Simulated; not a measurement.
# Effective band structure of BP with S on a P site, part 2 of 3

Aim: the bands of BP with S on a P site unfolded onto the small cell's zone, to see what the defect does to them.

DFT, PBEsol, plane-wave PAW, default files, scalar-relativistic.

So far, gap on the path (eV): step 2 (the host crystal) 1.13.

### 3. Relaxing the atoms

System of this step: B12P11S. The cell holds 24 atoms: 11 P, 1 S and 12 B. Cell: a = 6.418 Å, b = 6.418 Å, c = 7.175 Å, α = 77.1°, β = 77.1°, γ = 90.0°. It derives from BP. How the cell was made: dopant; site: P; dopant: S. Nearest the centre at fractional (0.625, 0.875, 0.500): S9 at 0.00 Å, B20 at 1.97 Å, B19 at 1.97 Å, B23 at 1.97 Å, B13 at 1.97 Å, P7 at 3.21 Å, P5 at 3.21 Å, P1 at 3.21 Å.

Atoms near a foreign or missing neighbour move off the ideal sites, so they are relaxed first.

input.yaml

```yaml
crystal:
  lattice:
    - [-4.538, 0.0, 4.538]
    - [-4.538, 0.0, -4.538]
    - [-2.269, -6.807, 0.0]
  atoms:
    - { symbol: P, position: [0.4583333333, 0.2083333333, 0.1666666667] }
    - { symbol: P, position: [0.2916666667, 0.0416666667, 0.8333333333] }
    - { symbol: P, position: [0.125, 0.875, 0.5] }
    - { symbol: P, position: [0.4583333333, 0.7083333333, 0.1666666667] }
    - { symbol: P, position: [0.2916666667, 0.5416666667, 0.8333333333] }
    - { symbol: P, position: [0.125, 0.375, 0.5] }
    - { symbol: P, position: [0.9583333333, 0.2083333333, 0.1666666667] }
    - { symbol: P, position: [0.7916666667, 0.0416666667, 0.8333333333] }
    - { symbol: S, position: [0.625, 0.875, 0.5], spin: 0.3 }
    - { symbol: P, position: [0.9583333333, 0.7083333333, 0.1666666667] }
    - { symbol: P, position: [0.7916666667, 0.5416666667, 0.8333333333] }
    - { symbol: P, position: [0.625, 0.375, 0.5] }
    - { symbol: B, position: [0.3333333333, 0.8333333333, 0.6666666667], spin: 0.3 }
    - { symbol: B, position: [0.1666666667, 0.6666666667, 0.3333333333] }
    - { symbol: B, position: [0.0, 0.5, 0.0] }
    - { symbol: B, position: [0.3333333333, 0.3333333333, 0.6666666667] }
    - { symbol: B, position: [0.1666666667, 0.1666666667, 0.3333333333] }
    - { symbol: B, position: [0.0, 0.0, 0.0] }
    - { symbol: B, position: [0.8333333333, 0.8333333333, 0.6666666667], spin: 0.3 }
    - { symbol: B, position: [0.6666666667, 0.6666666667, 0.3333333333], spin: 0.3 }
    - { symbol: B, position: [0.5, 0.5, 0.0] }
    - { symbol: B, position: [0.8333333333, 0.3333333333, 0.6666666667] }
    - { symbol: B, position: [0.6666666667, 0.1666666667, 0.3333333333], spin: 0.3 }
    - { symbol: B, position: [0.5, 0.0, 0.0] }
magnetization:
  spin_polarized: true
kpoints:
  mp_grid: { grid: [4, 4, 4] }
scf:
  occupations: { method: fermi_dirac, width: 0.02 }
  n_extra_bands: 18
hamiltonian:
  xc: pbesol
  pseudopotentials: { kind: paw }
output:
  forces: true
relax:
  f_tol: 0.04
  max_steps: 40
```

On the command line:

```
$ dft run input.yaml --threads 2 --pin off --max-ram 6144MiB --backend cpu --events-out ev --progress --plain --runs-dir out
```

Numbers of over 12 decimals in the logs are rounded to 6 here.

What it wrote:

```text
Warning: the band count 67 (scf.n_extra_bands) hosts the net moment |M| = 1.5000 μB (N_el = 97) but caps the reachable moment at 2·n_bands − N_el = 37.0000 μB, below the 74 bands that the automatic rule leaves for it — a moment growing past the seed, or the majority channel's smearing tail, pins there with fewer empty majority states than that count leaves; raise or omit scf.n_extra_bands unless the cap is intended
[...]
Crystal: 24 atoms, lattice volume = 280.359 Å³
Basis set: ecut = 420 eV, 5475 PW (Γ), exchange–correlation on 90×90×96 points (8 copies of the dense FFT grid, shifted against one another)
Bands: 67, of which v1, the nominal top of the filled ones, is band 49 counted from 1 (48 counted from 0)
Symmetry: 2 space group operations
[...]
k-points: 24 of 64 (time reversal used)
[...]
Starting moments: Σ|m| = 1.5 μB on 5 of 24 sites
[...]
SCF iter   1: F=—  HF=-10875.399354 eV  |F-HF|=—  |Δ(HF+E_count)|=         —  Δρ=4.50e-2 (↑4.45e-2 ↓4.50e-2)  dr2=2.80e1  dr2_m=7.16e-2  M=0.198 μB ∫|m|=0.292 μB  β_m=0.30  ethr=3.10e-3  ⟨swp⟩=9.0  Hψ=17008  notcnv=0  defer=62
[...]
spin=Collinear: Kerker preconditioning applied to the charge; magnetization (m = ρ↑ − ρ↓) channel mixes plain (no charge-response kernel on spin).
SCF iter   2: F=—  HF=-10870.823133 eV  |F-HF|=—  |Δ(HF+E_count)|=    4.58e0  Δρ=3.16e-2 (↑3.12e-2 ↓3.16e-2)  dr2=1.41e1  dr2_m=3.82e-2  M=0.135 μB ∫|m|=0.222 μB  β_m=0.30  ethr=3.10e-3  ⟨swp⟩=2.4  Hψ=5794  notcnv=0  defer=523
[...]
SCF iter   7: F=—  HF=-10866.277098 eV  |F-HF|=—  |Δ(HF+E_count)|=   1.65e-3  Δρ=9.61e-4 (↑9.61e-4 ↓8.40e-4)  dr2=6.87e-4  dr2_m=1.98e-3  M=0.033 μB ∫|m|=0.072 μB  β_m=0.30  ethr=2.18e-6  ⟨swp⟩=2.3  Hψ=4805  notcnv=0  defer=529
[...]
spin-set hold released at iteration 7 (site moments contracting): the magnetisation degrees of freedom join the quasi-Newton model from the next iteration; the mixer history was flushed
SCF iter   8: F=—  HF=-10866.278225 eV  |F-HF|=—  |Δ(HF+E_count)|=   1.13e-3  Δρ=7.23e-4 (↑7.23e-4 ↓6.42e-4)  dr2=4.35e-4  dr2_m=1.14e-3  M=0.025 μB ∫|m|=0.057 μB  β_m=0.65  ethr=7.08e-7  ⟨swp⟩=1.8  Hψ=3711  notcnv=0  defer=529
[...]
SCF iter  11: F=-10866.279905 eV  HF=-10866.279905 eV  |F-HF|=1.59e-7  |Δ(HF+E_count)|=   2.44e-7  Δρ=4.81e-6 (↑4.81e-6 ↓4.20e-6)  dr2=3.27e-7  dr2_m=3.18e-8  M=-0.000 μB ∫|m|=0.000 μB  ethr=4.49e-9  ⟨swp⟩=3.0  Hψ=7943  notcnv=0
WARN: the starting moments were not kept: the SCF closed with an absolute magnetisation of 4.3e-4 μB, where they sum to 1.5 μB in size (5 sites). That is at most 0.1 of that sum. Measured as dr2_m measures the in/out step, that magnetisation stands 5.6e-9 eV from none, at or under the dr2_threshold of 4.0e-5 eV: it is no larger than a step whose dr2_m would equal this threshold. The system may hold no moment; this SC [...]
SCF 1 converged in 11 iterations: F = -10866.279905 eV  dr2 = 3.27e-7
[...]
relax step   1: F+E_penalty+E_count = -10866.27990469 eV  Δ(F+E_penalty+E_count) = +0.000e0 eV  max|allowed force component| = 3.993e-1 eV/Å  Δτ_max = 0.0000 Å  (11 SCF iters, dr2 threshold 4.00e-5 eV, accepted)
[...]
Starting moments: Σ|m| = 1.5 μB on 5 of 24 sites; this step starts from the density that it was given
[...]
iter 1 solved again at ethr=9.34e-6 eV; its pass at ethr=3.10e-3 eV (dr2=9.06e-3 eV) is discarded
SCF iter   1: F=—  HF=-10866.321784 eV  |F-HF|=—  |Δ(HF+E_count)|=         —  Δρ=8.74e-4 (↑8.51e-4 ↓8.74e-4)  dr2=8.80e-3  dr2_m=1.60e-5  M=-0.000 μB ∫|m|=0.005 μB  β_m=0.30  ethr=9.34e-6  ⟨swp⟩=2.8  Hψ=10897  notcnv=0  defer=530
[...]
spin=Collinear: Resta preconditioning applied to the charge; magnetization (m = ρ↑ − ρ↓) channel mixes plain (no charge-response kernel on spin).
SCF iter   2: F=—  HF=-10866.320345 eV  |F-HF|=—  |Δ(HF+E_count)|=   1.44e-3  Δρ=6.08e-4 (↑5.91e-4 ↓6.08e-4)  dr2=4.05e-3  dr2_m=8.89e-6  M=-0.000 μB ∫|m|=0.004 μB  β_m=0.61  ethr=9.07e-6  ⟨swp⟩=1.0  Hψ=2686  notcnv=0  defer=530
[...]
SCF iter   5: F=-10866.319134 eV  HF=-10866.319134 eV  |F-HF|=3.13e-9  |Δ(HF+E_count)|=   4.95e-7  Δρ=4.77e-6 (↑4.77e-6 ↓4.72e-6)  dr2=2.73e-7  dr2_m=4.58e-10  M=-0.000 μB ∫|m|=0.000 μB  ethr=6.26e-9  ⟨swp⟩=1.4  Hψ=8507  notcnv=0
the starting moments were not kept: the SCF closed with an absolute magnetisation of 3.2e-5 μB, where they sum to 1.5 μB in size (5 sites). That is at most 0.1 of that sum. Measured as dr2_m measures the in/out step, that magnetisation stands 4.2e-11 eV from none, at or under the dr2_threshold of 1.0e-5 eV: it is no larger than a step whose dr2_m would equal this threshold.
SCF 2 converged in 5 iterations: F = -10866.319134 eV  dr2 = 2.73e-7
relax step   2: F+E_penalty+E_count = -10866.31913419 eV  Δ(F+E_penalty+E_count) = -3.923e-2 eV  max|allowed force component| = 1.408e-1 eV/Å  Δτ_max = 0.0193 Å  (5 SCF iters, dr2 threshold 9.97e-6 eV, accepted)
SCF iter   1: F=—  HF=-10866.328152 eV  |F-HF|=—  |Δ(HF+E_count)|=         —  Δρ=5.64e-4 (↑5.11e-4 ↓5.64e-4)  dr2=2.99e-3  dr2_m=1.09e-5  M=-0.000 μB ∫|m|=0.004 μB  β_m=0.30  ethr=2.31e-5  ⟨swp⟩=3.7  Hψ=7279  notcnv=0  defer=532
[...]
SCF iter   6: F=-10866.327300 eV  HF=-10866.327300 eV  |F-HF|=9.33e-10  |Δ(HF+E_count)|=   5.19e-9  Δρ=4.15e-7 (↑4.13e-7 ↓4.15e-7)  dr2=2.84e-9  dr2_m=4.88e-12  M=-0.000 μB ∫|m|=0.000 μB  ethr=4.79e-11  ⟨swp⟩=1.4  Hψ=8512  notcnv=0
[...]
SCF 3 converged in 6 iterations: F = -10866.327300 eV  dr2 = 2.84e-9
[...]
relax step   3: F+E_penalty+E_count = -10866.32729979 eV  Δ(F+E_penalty+E_count) = -8.166e-3 eV  max|allowed force component| = 4.650e-2 eV/Å  Δτ_max = 0.0132 Å  (6 SCF iters, accepted)
SCF iter   1: F=—  HF=-10866.328598 eV  |F-HF|=—  |Δ(HF+E_count)|=         —  Δρ=2.76e-4 (↑2.49e-4 ↓2.76e-4)  dr2=7.39e-4  dr2_m=2.08e-6  M=-0.000 μB ∫|m|=0.002 μB  β_m=0.30  ethr=6.77e-6  ⟨swp⟩=3.1  Hψ=7201  notcnv=0  defer=533
[...]
SCF iter   6: F=-10866.328402 eV  HF=-10866.328402 eV  |F-HF|=6.91e-11  |Δ(HF+E_count)|=   3.29e-9  Δρ=2.30e-7 (↑2.30e-7 ↓2.22e-7)  dr2=7.88e-10  dr2_m=3.13e-12  M=-0.000 μB ∫|m|=0.000 μB  ethr=1.89e-11  ⟨swp⟩=1.2  Hψ=8663  notcnv=0
[...]
SCF 4 converged in 6 iterations: F = -10866.328402 eV  dr2 = 7.88e-10
relax step   4: F+E_penalty+E_count = -10866.32840199 eV  Δ(F+E_penalty+E_count) = -1.102e-3 eV  max|allowed force component| = 1.440e-2 eV/Å  Δτ_max = 0.0057 Å  (6 SCF iters, accepted)
SCF converged after 6 iterations
Magnetization: -0.0000 μB (48.5000 up, 48.5000 down)
Absolute magnetization: 0.0000 μB (∫|ρ↑−ρ↓|, with the PAW one-centre terms)
[...]
Per-site moments (μB) at R_I (Å): [(3.347801879093056e-8, 0.807936), (3.347801877714174e-8, 0.807936), (3.851136071490755e-8, 0.806628), (4.7568678087588736e-8, 0.807886), (3.044350914670478e-8, 0.809185), (3.938986370488314e-8, 0.810295), (3.044350915092884e-8, 0.809185), (4.756867808811794e-8, 0.807886), (4.371833087154934e-7, 0.823039), (2.7203677073079544e-8, 0.808013), (2.7203677049203674e-8, 0.808013), (3.85113 [...]
Free energy (F): -10866.328402 eV
[...]
Internal energy: -10866.325651 eV  (E = F + TS)
E sigma→0 (E₀):  -10866.327026 eV
Entropy (-TS):   -0.002751 eV (-0.115 meV/atom)
Fermi energy:    10.704005 eV
[...]
--- Forces (eV/Å), atoms counted from 1 ---
  atom   1  P      0.00715869     0.01440184    -0.00254472
  atom   2  P     -0.00715869    -0.01440184    -0.00254472
  atom   3  P      0.00418998     0.01006593     0.00039529
  atom   4  P      0.00311507     0.00798417    -0.00742936
  atom   5  P      0.00649913    -0.00988167     0.00909859
  atom   6  P     -0.00000000     0.00000000    -0.00579066
  atom   7  P     -0.00649913     0.00988167     0.00909859
  atom   8  P     -0.00311507    -0.00798417    -0.00742936
  atom   9  S      0.00000000    -0.00000000    -0.00049852
  atom  10  P     -0.00604430    -0.00244055     0.00488152
  atom  11  P      0.00604430     0.00244055     0.00488152
  atom  12  P     -0.00418998    -0.01006593     0.00039529
  atom  13  B     -0.00510507     0.00551467    -0.00802979
  atom  14  B      0.00438126    -0.00464704     0.00731057
  atom  15  B      0.00000000    -0.00000000     0.00269966
  atom  16  B      0.00648986     0.00769609    -0.00505277
  atom  17  B     -0.00648986    -0.00769609    -0.00505277
  atom  18  B      0.00170215     0.00995519    -0.00521492
  atom  19  B     -0.00365700    -0.00337808     0.00513315
  atom  20  B      0.00365700     0.00337808     0.00513315
  atom  21  B     -0.00170215    -0.00995519    -0.00521492
  atom  22  B     -0.00438126     0.00464704     0.00731057
  atom  23  B      0.00510507    -0.00551467    -0.00802979
  atom  24  B      0.00000000    -0.00000000     0.00649305
  max |Σ_I F_I| component: 1.32e-6 eV/Å
--- Relaxed structure (4 steps of the walk, 4 accepted, 0 SCFs on fresh bases) ---
  F+E_penalty+E_count = -10866.32840199 eV   max|allowed force component| = 1.440e-2 eV/Å
  atoms:
    - { symbol: P, position: [0.457500, 0.207569, 0.166780] }
    - { symbol: P, position: [0.292431, 0.042500, 0.833220] }
    - { symbol: P, position: [0.125689, 0.875676, 0.497156] }
    - { symbol: P, position: [0.457303, 0.708974, 0.167082] }
    - { symbol: P, position: [0.292244, 0.540656, 0.833883] }
    - { symbol: P, position: [0.125018, 0.374982, 0.500000] }
    - { symbol: P, position: [0.959344, 0.207756, 0.166117] }
    - { symbol: P, position: [0.791026, 0.042697, 0.832918] }
    - { symbol: S, position: [0.624935, 0.875065, 0.500000] }
    - { symbol: P, position: [0.959170, 0.709055, 0.166747] }
    - { symbol: P, position: [0.790945, 0.540830, 0.833253] }
    - { symbol: P, position: [0.624324, 0.374311, 0.502844] }
    - { symbol: B, position: [0.328233, 0.832555, 0.668956] }
    - { symbol: B, position: [0.166607, 0.666459, 0.333207] }
    - { symbol: B, position: [-0.0013082, 0.501308, 0] }
    - { symbol: B, position: [0.333062, 0.333174, 0.667007] }
    - { symbol: B, position: [0.166826, 0.166938, 0.332993] }
    - { symbol: B, position: [0.00029475, -0.00103633, -0.00105029] }
    - { symbol: B, position: [0.837170, 0.832838, 0.668534] }
    - { symbol: B, position: [0.667162, 0.662830, 0.331466] }
    - { symbol: B, position: [0.501036, 0.499705, 0.00105029] }
    - { symbol: B, position: [0.833541, 0.333393, 0.666793] }
    - { symbol: B, position: [0.667445, 0.171767, 0.331044] }
    - { symbol: B, position: [0.500001, -8.061068773046465e-7, 0] }
```

Wall time 2.6 min (2 threads of Arm Neoverse V1, shared host); peak memory 0.95 GiB.

Step by step:

```
step  energy less that of the first step (eV)  largest force component (eV/Å)
   1                                   0.0000                          0.3993
   2                                  -0.0392                          0.1408
   3                                  -0.0474                          0.0465
   4                                  -0.0485                          0.0144
```

Forces are held to the 2 operations that the run works with; a distortion that breaks them can't arise in this run.

The atoms that moved most (Å):

| atom | dx | dy | dz | length |
| --- | --- | --- | --- | --- |
| B13 | 0.021 | -0.016 | -0.020 | 0.033 |
| B23 | -0.021 | 0.016 | -0.020 | 0.033 |
| B20 | 0.019 | 0.013 | 0.020 | 0.030 |
| B19 | -0.019 | -0.013 | 0.020 | 0.030 |
| P12 | 0.000 | -0.019 | 0.000 | 0.019 |
| P3 | 0.000 | 0.019 | 0.000 | 0.019 |
| B15 | 0.000 | 0.000 | -0.012 | 0.012 |
| B18 | 0.006 | 0.007 | 0.006 | 0.011 |

Numbers from this step:

| Property | Result |
| --- | --- |
| free energy | -10866.3284 eV |
| energy at zero smearing | -10866.3270 eV |
| smearing term TS | 0.002751 eV |
| Fermi energy | 10.70 eV |
| symmetry operations | 2 |

The relaxation ends 2.0 meV an atom lower, with a largest force component of 0.014 eV/Å. No moment survives the cycle: this start ends non-magnetic.

### 4. Effective bands

The supercell folds the bands of 12 small cells together. Projecting each state on the small cell's wave vectors undoes that and gives the initial-state part of what angle-resolved photoemission maps, without matrix elements.

input.yaml

```yaml
crystal:
  lattice:
    - [-4.538, 0.0, 4.538]
    - [-4.538, 0.0, -4.538]
    - [-2.269, -6.807, 0.0]
  atoms:
    - { symbol: P, position: [0.4575004166, 0.2075690948, 0.1667804618] }
    - { symbol: P, position: [0.2924309052, 0.0424995834, 0.8332195382] }
    - { symbol: P, position: [0.1256893525, 0.8756760165, 0.4971556148] }
    - { symbol: P, position: [0.4573025372, 0.7089737309, 0.1670821784] }
    - { symbol: P, position: [0.2922438667, 0.5406556769, 0.8338829763] }
    - { symbol: P, position: [0.125018069, 0.374981931, 0.5] }
    - { symbol: P, position: [0.9593443231, 0.2077561333, 0.1661170237] }
    - { symbol: P, position: [0.7910262691, 0.0426974628, 0.8329178216] }
    - { symbol: S, position: [0.6249354155, 0.8750645845, 0.5], spin: 0.3 }
    - { symbol: P, position: [0.9591704726, 0.7090546238, 0.1667471105] }
    - { symbol: P, position: [0.7909453762, 0.5408295274, 0.8332528895] }
    - { symbol: P, position: [0.6243239835, 0.3743106475, 0.5028443852] }
    - { symbol: B, position: [0.3282326088, 0.832555039, 0.6689555857], spin: 0.3 }
    - { symbol: B, position: [0.1666074496, 0.6664593688, 0.3332071292] }
    - { symbol: B, position: [-0.001308199, 0.501308199, 0.0] }
    - { symbol: B, position: [0.3330618425, 0.3331739815, 0.6670067515] }
    - { symbol: B, position: [0.1668260185, 0.1669381575, 0.3329932485] }
    - { symbol: B, position: [0.0002947498, -0.0010363322, -0.0010502906] }
    - { symbol: B, position: [0.8371702434, 0.8328384315, 0.6685335936], spin: 0.3 }
    - { symbol: B, position: [0.6671615685, 0.6628297566, 0.3314664064], spin: 0.3 }
    - { symbol: B, position: [0.5010363322, 0.4997052502, 0.0010502906] }
    - { symbol: B, position: [0.8335406312, 0.3333925504, 0.6667928708] }
    - { symbol: B, position: [0.667444961, 0.1717673912, 0.3310444143], spin: 0.3 }
    - { symbol: B, position: [0.5000008061, -8.061e-07, 0.0] }
magnetization:
  spin_polarized: true
kpoints:
  mp_grid: { grid: [4, 4, 4] }
scf:
  occupations: { method: fermi_dirac, width: 0.02 }
  n_extra_bands: 18
hamiltonian:
  xc: pbesol
  pseudopotentials: { kind: paw }
output:
  forces: true
  stress: true
  dos:
    projected:
      site_lists:
        P: [0, 1, 2, 3, 4, 5, 6, 7, 9, 10, 11]
        S: [8]
        B: [12, 13, 14, 15, 16, 17, 18, 19, 20, 21, 22, 23]
    de: 0.05
    e_range: [-30, 12]
    method: { smearing: { sigma: 0.1, scheme: gaussian } }
  eigenstates:
    kpoints:
      - [0.0, 0.0, 0.0]
      - [-0.1, 0.1, 0.0]
      - [-0.2, 0.2, 0.0]
      - [-0.3, 0.3, 0.0]
      - [-0.4, 0.4, 0.0]
      - [-0.5, 0.5, 0.0]
      # [... 32 more points ...]
      - [-0.25, -0.25, -0.125]
      - [-0.125, -0.125, -0.0625]
    e_range: [-9.0, 7.0]
    unfold: { supercell_matrix: [[2, 0, -2], [0, -2, 0], [-1, 1, -2]] }
```

What it wrote:

```text
[...]
Crystal: 24 atoms, lattice volume = 280.359 Å³
Basis set: ecut = 420 eV, 5475 PW (Γ), exchange–correlation on 90×90×96 points (8 copies of the dense FFT grid, shifted against one another)
Bands: 67, of which v1, the nominal top of the filled ones, is band 49 counted from 1 (48 counted from 0)
Symmetry: 2 space group operations
[...]
k-points: 24 of 64 (time reversal used)
[...]
Starting moments: Σ|m| = 1.5 μB on 5 of 24 sites
[...]
SCF iter   1: F=—  HF=-10875.468832 eV  |F-HF|=—  |Δ(HF+E_count)|=         —  Δρ=4.51e-2 (↑4.46e-2 ↓4.51e-2)  dr2=2.83e1  dr2_m=7.22e-2  M=0.129 μB ∫|m|=0.268 μB  β_m=0.30  ethr=3.10e-3  ⟨swp⟩=9.0  Hψ=17002  notcnv=0  defer=68
[...]
SCF iter  13: F=-10866.328402 eV  HF=-10866.328402 eV  |F-HF|=5.64e-11  |Δ(HF+E_count)|=   1.26e-9  Δρ=2.91e-7 (↑2.91e-7 ↓1.64e-7)  dr2=4.31e-10  dr2_m=8.63e-11  M=0.000 μB ∫|m|=0.000 μB  ethr=1.05e-11  ⟨swp⟩=3.0  Hψ=7382  notcnv=0
SCF 1 converged in 13 iterations: F = -10866.328402 eV  dr2 = 4.31e-10
[...]
NSCF: frozen V_eff on 40 k-points
SCF converged after 13 iterations
Magnetization: 0.0000 μB (48.5000 up, 48.5000 down)
Absolute magnetization: 0.0000 μB (∫|ρ↑−ρ↓|, with the PAW one-centre terms)
[...]
Per-site moments (μB) at R_I (Å): [(3.4366417548844907e-7, 0.807936), (3.4366417545116066e-7, 0.807936), (5.453994293442591e-7, 0.806628), (3.896064946830339e-7, 0.807886), (3.1869603260847186e-7, 0.809185), (1.9370690028924114e-7, 0.810295), (3.186960326238566e-7, 0.809185), (3.8960649470749226e-7, 0.807886), (2.2965788479532193e-6, 0.823039), (3.478459415471447e-7, 0.808013), (3.4784594153983784e-7, 0.808013), (5.4 [...]
Free energy (F): -10866.328402 eV
[...]
Internal energy: -10866.325651 eV  (E = F + TS)
E sigma→0 (E₀):  -10866.327026 eV
Entropy (-TS):   -0.002751 eV (-0.115 meV/atom)
Fermi energy:    10.704005 eV
[...]
--- Forces (eV/Å), atoms counted from 1 ---
  atom   1  P      0.00715850     0.01440562    -0.00254681
  atom   2  P     -0.00715850    -0.01440562    -0.00254681
  atom   3  P      0.00419219     0.01006764     0.00039531
  atom   4  P      0.00311719     0.00798611    -0.00742923
  atom   5  P      0.00650124    -0.00988378     0.00909872
  atom   6  P     -0.00000000     0.00000000    -0.00579291
  atom   7  P     -0.00650124     0.00988378     0.00909872
  atom   8  P     -0.00311719    -0.00798611    -0.00742923
  atom   9  S      0.00000000    -0.00000000    -0.00049636
  atom  10  P     -0.00604431    -0.00243772     0.00488377
  atom  11  P      0.00604431     0.00243772     0.00488377
  atom  12  P     -0.00419219    -0.01006764     0.00039531
  atom  13  B     -0.00510491     0.00551473    -0.00803008
  atom  14  B      0.00438290    -0.00464460     0.00731353
  atom  15  B      0.00000000    -0.00000000     0.00270212
  atom  16  B      0.00649192     0.00769385    -0.00505532
  atom  17  B     -0.00649192    -0.00769385    -0.00505532
  atom  18  B      0.00169971     0.00995905    -0.00521478
  atom  19  B     -0.00365780    -0.00337766     0.00513242
  atom  20  B      0.00365780     0.00337766     0.00513242
  atom  21  B     -0.00169971    -0.00995905    -0.00521478
  atom  22  B     -0.00438290     0.00464460     0.00731353
  atom  23  B      0.00510491    -0.00551473    -0.00803008
  atom  24  B      0.00000000    -0.00000000     0.00649048
  max |Σ_I F_I| component: 1.62e-6 eV/Å
--- Stress (GPa, compression-positive) ---
       -1.894681      -0.047140       0.000000
       -0.047140      -2.973746      -0.000000
        0.000000      -0.000000      -2.075638
  P = ⅓ Tr σ = -2.3147 GPa (-23.147 kbar)
--- Band table (eV; the first three rows and the last of 48) ---
  k-point 0 ↑: bands = [... 45 lower, 9.1016, 9.1234, 9.1272, 10.2661, 10.3864, 10.4202, 10.6849, 12.0040, ... 14 higher]
  k-point 1 ↑: bands = [... 45 lower, 8.5074, 8.5089, 8.5318, 10.2344, 10.6816, 11.1262, 11.1478, 11.1835, ... 14 higher]
  k-point 2 ↑: bands = [... 45 lower, 7.4746, 7.5361, 7.5415, 10.3560, 10.3928, 10.4190, 10.7931, 11.3312, ... 14 higher]
  k-point 23 ↓: bands = [... 45 lower, 7.3738, 7.4249, 7.4265, 11.5923, 11.6503, 12.6267, 12.9512, 13.0167, ... 14 higher]
```

It took 3.7 min on 2 threads; peak memory 1 GiB; 7.4 min of CPU time.

This step gave:

```
pressure                                       : -2.315 GPa
zero of energy                                 : Fermi level
share of occupied states in no projected shell : 0.0079 of the occupied states in the window
DOS at the Fermi level                         : 2.993 states/eV/cell
```

[end of part 2 of 3]

[Logs are printed without paths, hosts, clocks, repeated set-up lines and the standing remarks that a program may print on its own settings, such as how far it seeks lower states.]

[Hosts, paths, dates, database ids (printed as entryN), source tags and the programs' standing remarks are cut or masked in the printed files.]

[Maps of the electrostatic potential energy from the program leave out the sawtooth potential of an applied field or a dipole correction, so their vacuum need not be flat; work functions include it.]
